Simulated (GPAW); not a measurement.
**CsPbBr3 (Pm-3m): changed settings of a GW run in GPAW**

Aim: change inputs of a GW run on CsPbBr3 (Pm-3m) and see what moves.

Calculated with GPAW 26.7.0; LDA and many-body steps on it, plane waves.

## 1. Starting point

It takes space group Pm-3m (No. 221, cubic). The conventional cell has a = 5.949 Å, b = 5.949 Å, c = 5.949 Å, α = 90.00°, β = 90.00°, γ = 90.00°. Cs has 12 Br at 4.21 Å nearest. Nearest to Pb lie 6 Br at 2.97 Å. Nearest to Br lie 2 Pb at 2.97 Å and 4 Cs at 4.21 Å. Farther neighbours and most contacts between anions are not listed.

Coordinates:

```xyz
5
Lattice="5.9486 0.0000 0.0000 0.0000 5.9486 0.0000 0.0000 0.0000 5.9486" Properties=species:S:1:pos:R:3 pbc="T T T"
Cs    0.0000    0.0000    0.0000
Pb    2.9743    2.9743    2.9743
Br    2.9743    2.9743    0.0000
Br    2.9743    0.0000    2.9743
Br    0.0000    2.9743    2.9743
```

The cell and positions are those that the Materials Project relaxed with its own functionals (PBE, PBE+U or r2SCAN), kept fixed. Spin-orbit coupling is left out unless a step names it.

## 2. Base

This step: GPAW 26.7.0; G0W0 on LDA, plane waves, PAW.

G0W0 replaces the xc potential by the self-energy, built once from these orbitals. Only a window of levels is corrected, while the sums run over the empty bands that the input names.

Input file run.py:

```python
import json
import numpy as np
from gpaw.mpi import world
from gpaw.response.g0w0 import G0W0

gw = G0W0('full.gpw',
    filename='gw',
    kpts=[0, 9],
    bands=(20, 24),
    ecut=80,
    nbands=342,
    integrate_gamma='WS',
    ppa=True)
gw.calculate()
res = {mode: {k: v for k, v in r.items() if k != 'sigma_eskwn'}
       for mode, r in gw.all_results.items()}

if world.rank == 0:
    with open('result.json', 'w') as f:
        json.dump(res, f, default=lambda x: x.tolist())
```

Command:

```console
$ mpirun -n 8 gpaw python run.py
```

Numbers of over 12 decimals in the logs are rounded to 6 here.

Log:

```text
Using integrator: PointIntegrator
FrequencyGridDescriptor(from 0.000+0.000j to 0.000+27.211j eV, 2 points)
Nonperiodic BCs:  [False False False]
Using integrator: PointIntegrator
FrequencyGridDescriptor(from 0.000+0.000j to 0.000+27.211j eV, 2 points)
Nonperiodic BCs:  [False False False]
  ___  _ _ _
 |   || | | |
 | | || | | |
 |__ ||_____|
 |___|

BZ k-points: Symmetries present (total): 48

  [... matrices ...]
64 k-points: 4 x 4 x 4 Monkhorst-Pack grid + [1/8,1/8,1/8]
10 k-points in the irreducible part of the Brillouin zone
       k-points in crystal coordinates                weights
   0:     0.00000000    0.00000000    0.00000000          1/64
   1:     0.25000000    0.00000000    0.00000000          6/64
   2:     0.25000000    0.25000000    0.00000000         12/64
   3:     0.25000000    0.25000000    0.25000000          8/64
   4:     0.50000000    0.00000000    0.00000000          3/64
   5:     0.50000000    0.25000000    0.00000000         12/64
   6:     0.50000000    0.25000000    0.25000000         12/64
   7:     0.50000000    0.50000000    0.00000000          3/64
   8:     0.50000000    0.50000000    0.25000000          6/64
   9:     0.50000000    0.50000000    0.50000000          1/64

Distributing spins, k-points and bands (1 x 2 x 4) over 8 processes
Number of blocks: 1

Quasi particle states:
k-points (IBZ indices): [0, 9]
Band range: (20, 24)
  [... matrices ...]
Computational parameters:
Plane wave cut-off: 80 eV
Number of bands: 342
Coulomb cutoff: None
Broadening: 0.1 eV

fxc modes: GW
Kernel: RPA
Using Godby-Needs plasmon-pole approximation:
  Fitting energy: i*E0, E0 = 1.000 Hartree
Summing all q:

Calculating screened Coulomb potential
No Coulomb truncation
FrequencyGridDescriptor(from 0.000+0.000j to 0.000+27.211j eV, 2 points)
Removing empty qpoint cache files...

Calculating chi0 body with:
    Ground state adapter containing:
    Number of spins: 1
    Number of kpoints: 64
    Number of irreducible kpoints: 10
    Number of completely occupied states: 22
    Number of partially occupied states: 22
    Occupied states memory: 9.063720703125 M / cpu

    Linear response parametrization:
    q_c: [0.0, 0.0, 0.0]
    Number of frequency points: 2
    Planewave cutoff: 80.0
    Number of bands: 342
    Number of planewaves: 341
    Broadening (eta): 1e-06
    comm.size: 8
    kncomm.size: 8
    blockcomm.size: 1

    Memory estimate of potentially large arrays:
        chi0_wGG: 3.548615 M / cpu
Integrating chi0 body.

Symmetries of q_c:
    Direct symmetries (Uq -> q): 48
    Indirect symmetries (TUq -> q): 0
In total 48 allowed symmetries.

  [... matrices ...]
10 groups of equivalent kpoints. 84.375% reduction.

Integral kind: response function
Integrating chi0 head and wings.

Symmetries of q_c:
    Direct symmetries (Uq -> q): 48
    Indirect symmetries (TUq -> q): 0
In total 48 allowed symmetries.

  [... matrices ...]
10 groups of equivalent kpoints. 84.375% reduction.

Integral kind: response function wings

Calculating chi0 body with:
    Ground state adapter containing:
    Number of spins: 1
    Number of kpoints: 64
    Number of irreducible kpoints: 10
    Number of completely occupied states: 22
    Number of partially occupied states: 22
    Occupied states memory: 9.063720703125 M / cpu

[... the further q-points ...]

Results:
f:      Occupation numbers
eps:     KS-eigenvalues [eV]
vxc:     KS vxc [eV]
exx:     Exact exchange [eV]
sigma:   Self-energies [eV]
dsigma:  Self-energy derivatives
Z:       Renormalization factors
qp:      QP-energies [eV]

k-point 0 (0): (0.000, 0.000, 0.000)                GW
band       f     eps     vxc     exx   sigma  dsigma       Z      qp
                                                                   GW
  20   1.000   0.044 -15.612 -19.179   2.506  -0.275   0.784  -0.789
  21   1.000   0.044 -15.612 -19.179   2.506  -0.275   0.784  -0.789
  22   0.000   4.667  -7.661  -3.651  -3.153  -0.179   0.848   5.395
  23   0.000   5.937  -7.280  -3.214  -3.148  -0.177   0.849   6.717

k-point 1 (9): (0.500, 0.500, 0.500)                GW
band       f     eps     vxc     exx   sigma  dsigma       Z      qp
                                                                   GW
  20   1.000   0.411 -15.974 -19.522   2.489  -0.272   0.786  -0.421
  21   1.000   1.810 -17.890 -19.022   1.023  -0.244   0.804   1.722
  22   0.000   3.291 -12.054  -8.085  -2.994  -0.218   0.821   4.091
  23   0.000   3.291 -12.054  -8.085  -2.994  -0.218   0.821   4.091
```

Run time: 3.3 min. Hardware: 8 MPI ranks of Intel Xeon Platinum 8488C (Sapphire Rapids), shared host; peak memory 4.6 GiB.

Numbers from this step:

- G0W0 gap on the points computed: 2.369 eV
- least direct G0W0 gap on the computed points: 2.369 eV
- Z at the valence top: 0.8037
- Z at the conduction bottom: 0.8207
- starting gap on the mesh: 1.482 eV
- k of the valence top: 0.5, 0.5, 0.5
- k of the conduction bottom: 0.5, 0.5, 0.5

The gap on the mesh goes from 1.48 eV to 2.37 eV, a correction of +0.89 eV.

## 3. Treatment of q = 0

run.py: that of step 2 with these lines changed.

```diff
@@ -11,3 +11,3 @@
     nbands=342,
-    integrate_gamma='WS',
+    integrate_gamma='sphere',
     ppa=True)
```

Command:

```console
$ mpirun -n 8 gpaw python run.py
```

Log:

```text
Using integrator: PointIntegrator
FrequencyGridDescriptor(from 0.000+0.000j to 0.000+27.211j eV, 2 points)
Nonperiodic BCs:  [False False False]
Using integrator: PointIntegrator
FrequencyGridDescriptor(from 0.000+0.000j to 0.000+27.211j eV, 2 points)
Nonperiodic BCs:  [False False False]
  ___  _ _ _
 |   || | | |
 | | || | | |
 |__ ||_____|
 |___|

BZ k-points: Symmetries present (total): 48

  [... matrices ...]
64 k-points: 4 x 4 x 4 Monkhorst-Pack grid + [1/8,1/8,1/8]
10 k-points in the irreducible part of the Brillouin zone
       k-points in crystal coordinates                weights
   0:     0.00000000    0.00000000    0.00000000          1/64
   1:     0.25000000    0.00000000    0.00000000          6/64
   2:     0.25000000    0.25000000    0.00000000         12/64
[...]
8:     0.50000000    0.50000000    0.25000000          6/64
   9:     0.50000000    0.50000000    0.50000000          1/64

Distributing spins, k-points and bands (1 x 2 x 4) over 8 processes
Number of blocks: 1

Quasi particle states:
k-points (IBZ indices): [0, 9]
Band range: (20, 24)
  [... matrices ...]
Computational parameters:
Plane wave cut-off: 80 eV
Number of bands: 342
Coulomb cutoff: None
Broadening: 0.1 eV

fxc modes: GW
Kernel: RPA
Using Godby-Needs plasmon-pole approximation:
  Fitting energy: i*E0, E0 = 1.000 Hartree
Summing all q:

Calculating screened Coulomb potential
No Coulomb truncation
FrequencyGridDescriptor(from 0.000+0.000j to 0.000+27.211j eV, 2 points)
Removing empty qpoint cache files...

Calculating chi0 body with:
    Ground state adapter containing:
    Number of spins: 1
    Number of kpoints: 64
    Number of irreducible kpoints: 10
    Number of completely occupied states: 22
    Number of partially occupied states: 22
[...]
q_c: [0.0, 0.0, 0.0]
    Number of frequency points: 2
    Planewave cutoff: 80.0
    Number of bands: 342
    Number of planewaves: 341
    Broadening (eta): 1e-06
    comm.size: 8
    kncomm.size: 8
    blockcomm.size: 1

    Memory estimate of potentially large arrays:
        chi0_wGG: 3.548615 M / cpu
Integrating chi0 body.

Symmetries of q_c:
    Direct symmetries (Uq -> q): 48
    Indirect symmetries (TUq -> q): 0
In total 48 allowed symmetries.

  [... matrices ...]
10 groups of equivalent kpoints. 84.375% reduction.

Integral kind: response function
Integrating chi0 head and wings.

Symmetries of q_c:
    Direct symmetries (Uq -> q): 48
    Indirect symmetries (TUq -> q): 0
In total 48 allowed symmetries.

  [... matrices ...]
10 groups of equivalent kpoints. 84.375% reduction.

Integral kind: response function wings

Calculating chi0 body with:
    Ground state adapter containing:
    Number of spins: 1
    Number of kpoints: 64
    Number of irreducible kpoints: 10
    Number of completely occupied states: 22
    Number of partially occupied states: 22
    Occupied states memory: 9.063720703125 M / cpu

[... the further q-points ...]

Results:
f:      Occupation numbers
eps:     KS-eigenvalues [eV]
vxc:     KS vxc [eV]
exx:     Exact exchange [eV]
sigma:   Self-energies [eV]
dsigma:  Self-energy derivatives
Z:       Renormalization factors
qp:      QP-energies [eV]

k-point 0 (0): (0.000, 0.000, 0.000)                GW
band       f     eps     vxc     exx   sigma  dsigma       Z      qp
                                                                   GW
  20   1.000   0.044 -15.612 -19.179   2.436  -0.271   0.787  -0.846
  21   1.000   0.044 -15.612 -19.179   2.436  -0.271   0.787  -0.846
  22   0.000   4.667  -7.661  -3.651  -3.090  -0.175   0.851   5.450
[...]
k-point 1 (9): (0.500, 0.500, 0.500)                GW
band       f     eps     vxc     exx   sigma  dsigma       Z      qp
                                                                   GW
[...]
22   0.000   3.291 -12.054  -8.085  -2.948  -0.215   0.823   4.132
  23   0.000   3.291 -12.054  -8.085  -2.948  -0.215   0.823   4.132
```

The job ended after 3.4 min (8 MPI ranks; peak memory 4.6 GiB).

Numbers from this step:

- G0W0 gap on the points computed: 2.437 eV
- least direct G0W0 gap on the computed points: 2.437 eV
- Z at the valence top: 0.8061
- Z at the conduction bottom: 0.8233
- starting gap on the mesh: 1.482 eV
- k of the valence top: 0.5, 0.5, 0.5
- k of the conduction bottom: 0.5, 0.5, 0.5

Against G0W0 in GPAW (4×4×4 mesh, 342 bands, screening to 80 eV, Godby-Needs plasmon pole), the gap moves by +0.068 eV.

## 4. Low response cutoff

run.py: that of step 3 with these lines changed.

```diff
@@ -9,5 +9,5 @@
     bands=(20, 24),
-    ecut=80,
+    ecut=10,
     nbands=342,
-    integrate_gamma='sphere',
+    integrate_gamma='WS',
     ppa=True)
```

Command:

```console
$ mpirun -n 8 gpaw python run.py
```

Log:

```text
Using integrator: PointIntegrator
FrequencyGridDescriptor(from 0.000+0.000j to 0.000+27.211j eV, 2 points)
Nonperiodic BCs:  [False False False]
Using integrator: PointIntegrator
FrequencyGridDescriptor(from 0.000+0.000j to 0.000+27.211j eV, 2 points)
Nonperiodic BCs:  [False False False]
  ___  _ _ _
 |   || | | |
 | | || | | |
 |__ ||_____|
 |___|

BZ k-points: Symmetries present (total): 48

  [... matrices ...]
64 k-points: 4 x 4 x 4 Monkhorst-Pack grid + [1/8,1/8,1/8]
10 k-points in the irreducible part of the Brillouin zone
       k-points in crystal coordinates                weights
   0:     0.00000000    0.00000000    0.00000000          1/64
   1:     0.25000000    0.00000000    0.00000000          6/64
   2:     0.25000000    0.25000000    0.00000000         12/64
[...]
8:     0.50000000    0.50000000    0.25000000          6/64
   9:     0.50000000    0.50000000    0.50000000          1/64

Distributing spins, k-points and bands (1 x 2 x 4) over 8 processes
Number of blocks: 1

Quasi particle states:
k-points (IBZ indices): [0, 9]
Band range: (20, 24)
  [... matrices ...]
Computational parameters:
Plane wave cut-off: 10 eV
Number of bands: 342
Coulomb cutoff: None
Broadening: 0.1 eV

fxc modes: GW
Kernel: RPA
Using Godby-Needs plasmon-pole approximation:
  Fitting energy: i*E0, E0 = 1.000 Hartree
Summing all q:

Calculating screened Coulomb potential
No Coulomb truncation
FrequencyGridDescriptor(from 0.000+0.000j to 0.000+27.211j eV, 2 points)
Removing empty qpoint cache files...

Calculating chi0 body with:
    Ground state adapter containing:
    Number of spins: 1
    Number of kpoints: 64
    Number of irreducible kpoints: 10
    Number of completely occupied states: 22
    Number of partially occupied states: 22
[...]
q_c: [0.0, 0.0, 0.0]
    Number of frequency points: 2
    Planewave cutoff: 10.0
    Number of bands: 342
    Number of planewaves: 19
    Broadening (eta): 1e-06
    comm.size: 8
    kncomm.size: 8
    blockcomm.size: 1

    Memory estimate of potentially large arrays:
        chi0_wGG: 0.011017 M / cpu
Integrating chi0 body.

Symmetries of q_c:
    Direct symmetries (Uq -> q): 48
    Indirect symmetries (TUq -> q): 0
In total 48 allowed symmetries.

  [... matrices ...]
10 groups of equivalent kpoints. 84.375% reduction.

Integral kind: response function
Integrating chi0 head and wings.

Symmetries of q_c:
    Direct symmetries (Uq -> q): 48
    Indirect symmetries (TUq -> q): 0
In total 48 allowed symmetries.

  [... matrices ...]
10 groups of equivalent kpoints. 84.375% reduction.

Integral kind: response function wings

Calculating chi0 body with:
    Ground state adapter containing:
    Number of spins: 1
    Number of kpoints: 64
    Number of irreducible kpoints: 10
    Number of completely occupied states: 22
    Number of partially occupied states: 22
    Occupied states memory: 9.063720703125 M / cpu

[... the further q-points ...]

Results:
f:      Occupation numbers
eps:     KS-eigenvalues [eV]
vxc:     KS vxc [eV]
exx:     Exact exchange [eV]
sigma:   Self-energies [eV]
dsigma:  Self-energy derivatives
Z:       Renormalization factors
qp:      QP-energies [eV]

k-point 0 (0): (0.000, 0.000, 0.000)                GW
band       f     eps     vxc     exx   sigma  dsigma       Z      qp
                                                                   GW
  20   1.000   0.044 -15.612 -19.179   2.788  -0.214   0.824  -0.598
  21   1.000   0.044 -15.612 -19.179   2.788  -0.214   0.824  -0.598
  22   0.000   4.667  -7.661  -3.651  -3.065  -0.177   0.850   5.470
[...]
k-point 1 (9): (0.500, 0.500, 0.500)                GW
band       f     eps     vxc     exx   sigma  dsigma       Z      qp
                                                                   GW
[...]
22   0.000   3.291 -12.054  -8.085  -2.454  -0.189   0.841   4.565
  23   0.000   3.291 -12.054  -8.085  -2.454  -0.189   0.841   4.565
```

Run time: 1.7 min. Hardware: 8 MPI ranks; peak memory 4.4 GiB; 14 min of CPU time.

Numbers from this step:

- G0W0 gap on the points computed: 2.358 eV
- least direct G0W0 gap on the computed points: 2.358 eV
- Z at the valence top: 0.8423
- Z at the conduction bottom: 0.8408
- starting gap on the mesh: 1.482 eV
- k of the valence top: 0.5, 0.5, 0.5
- k of the conduction bottom: 0.5, 0.5, 0.5

## 5. Fewer bands

run.py: that of step 4 with these lines changed.

```diff
@@ -9,4 +9,4 @@
     bands=(20, 24),
-    ecut=10,
-    nbands=342,
+    ecut=80,
+    nbands=32,
     integrate_gamma='WS',
```

Command:

```console
$ mpirun -n 8 gpaw python run.py
```

Log:

```text
Using integrator: PointIntegrator
FrequencyGridDescriptor(from 0.000+0.000j to 0.000+27.211j eV, 2 points)
Nonperiodic BCs:  [False False False]
Using integrator: PointIntegrator
FrequencyGridDescriptor(from 0.000+0.000j to 0.000+27.211j eV, 2 points)
Nonperiodic BCs:  [False False False]
  ___  _ _ _
 |   || | | |
 | | || | | |
 |__ ||_____|
 |___|

BZ k-points: Symmetries present (total): 48

  [... matrices ...]
64 k-points: 4 x 4 x 4 Monkhorst-Pack grid + [1/8,1/8,1/8]
10 k-points in the irreducible part of the Brillouin zone
       k-points in crystal coordinates                weights
   0:     0.00000000    0.00000000    0.00000000          1/64
   1:     0.25000000    0.00000000    0.00000000          6/64
   2:     0.25000000    0.25000000    0.00000000         12/64
[...]
8:     0.50000000    0.50000000    0.25000000          6/64
   9:     0.50000000    0.50000000    0.50000000          1/64

Distributing spins, k-points and bands (1 x 2 x 4) over 8 processes
Number of blocks: 1

Quasi particle states:
k-points (IBZ indices): [0, 9]
Band range: (20, 24)
  [... matrices ...]
Computational parameters:
Plane wave cut-off: 80 eV
Number of bands: 32
Coulomb cutoff: None
Broadening: 0.1 eV

fxc modes: GW
Kernel: RPA
Using Godby-Needs plasmon-pole approximation:
  Fitting energy: i*E0, E0 = 1.000 Hartree
Summing all q:

Calculating screened Coulomb potential
No Coulomb truncation
FrequencyGridDescriptor(from 0.000+0.000j to 0.000+27.211j eV, 2 points)
Removing empty qpoint cache files...

Calculating chi0 body with:
    Ground state adapter containing:
    Number of spins: 1
    Number of kpoints: 64
    Number of irreducible kpoints: 10
    Number of completely occupied states: 22
    Number of partially occupied states: 22
[...]
q_c: [0.0, 0.0, 0.0]
    Number of frequency points: 2
    Planewave cutoff: 80.0
    Number of bands: 32
    Number of planewaves: 341
    Broadening (eta): 1e-06
    comm.size: 8
    kncomm.size: 8
    blockcomm.size: 1

    Memory estimate of potentially large arrays:
        chi0_wGG: 3.548615 M / cpu
Integrating chi0 body.

Symmetries of q_c:
    Direct symmetries (Uq -> q): 48
    Indirect symmetries (TUq -> q): 0
In total 48 allowed symmetries.

  [... matrices ...]
10 groups of equivalent kpoints. 84.375% reduction.

Integral kind: response function
Integrating chi0 head and wings.

Symmetries of q_c:
    Direct symmetries (Uq -> q): 48
    Indirect symmetries (TUq -> q): 0
In total 48 allowed symmetries.

  [... matrices ...]
10 groups of equivalent kpoints. 84.375% reduction.

Integral kind: response function wings

Calculating chi0 body with:
    Ground state adapter containing:
    Number of spins: 1
    Number of kpoints: 64
    Number of irreducible kpoints: 10
    Number of completely occupied states: 22
    Number of partially occupied states: 22
    Occupied states memory: 9.063720703125 M / cpu

[... the further q-points ...]

Results:
f:      Occupation numbers
eps:     KS-eigenvalues [eV]
vxc:     KS vxc [eV]
exx:     Exact exchange [eV]
sigma:   Self-energies [eV]
dsigma:  Self-energy derivatives
Z:       Renormalization factors
qp:      QP-energies [eV]

k-point 0 (0): (0.000, 0.000, 0.000)                GW
band       f     eps     vxc     exx   sigma  dsigma       Z      qp
                                                                   GW
  20   1.000   0.044 -15.612 -19.179   3.355  -0.306   0.766  -0.118
  21   1.000   0.044 -15.612 -19.179   3.356  -0.306   0.766  -0.118
  22   0.000   4.667  -7.661  -3.651  -1.796  -0.163   0.860   6.572
[...]
k-point 1 (9): (0.500, 0.500, 0.500)                GW
band       f     eps     vxc     exx   sigma  dsigma       Z      qp
                                                                   GW
[...]
22   0.000   3.291 -12.054  -8.085  -1.440  -0.214   0.824   5.374
  23   0.000   3.291 -12.054  -8.085  -1.440  -0.214   0.824   5.374
```

Run time: 28 s. Hardware: 8 MPI ranks; peak memory 3.5 GiB; 3.7 min of CPU time.

This step gave:

- G0W0 gap on the points computed: 2.754 eV
- least direct G0W0 gap on the computed points: 2.754 eV
- Z at the valence top: 0.8001
- Z at the conduction bottom: 0.8237
- starting gap on the mesh: 1.482 eV
- k of the valence top: 0.5, 0.5, 0.5
- k of the conduction bottom: 0.5, 0.5, 0.5

(Continued in part 2 of 2.)

[Paths, hosts, dates, memory and timing lines, banners, echoed tables and standing remarks are left out of the program output.]

[Logs are printed without paths, hosts, clocks, repeated set-up lines and the standing remarks that a program may print on its own settings, such as how far it seeks lower states.]

[Runs of the session that timed out or met a known fault of the program may be left out.]

[Hosts, paths, dates, database ids (printed as entryN), source tags and the programs' standing remarks are cut or masked in the printed files.]
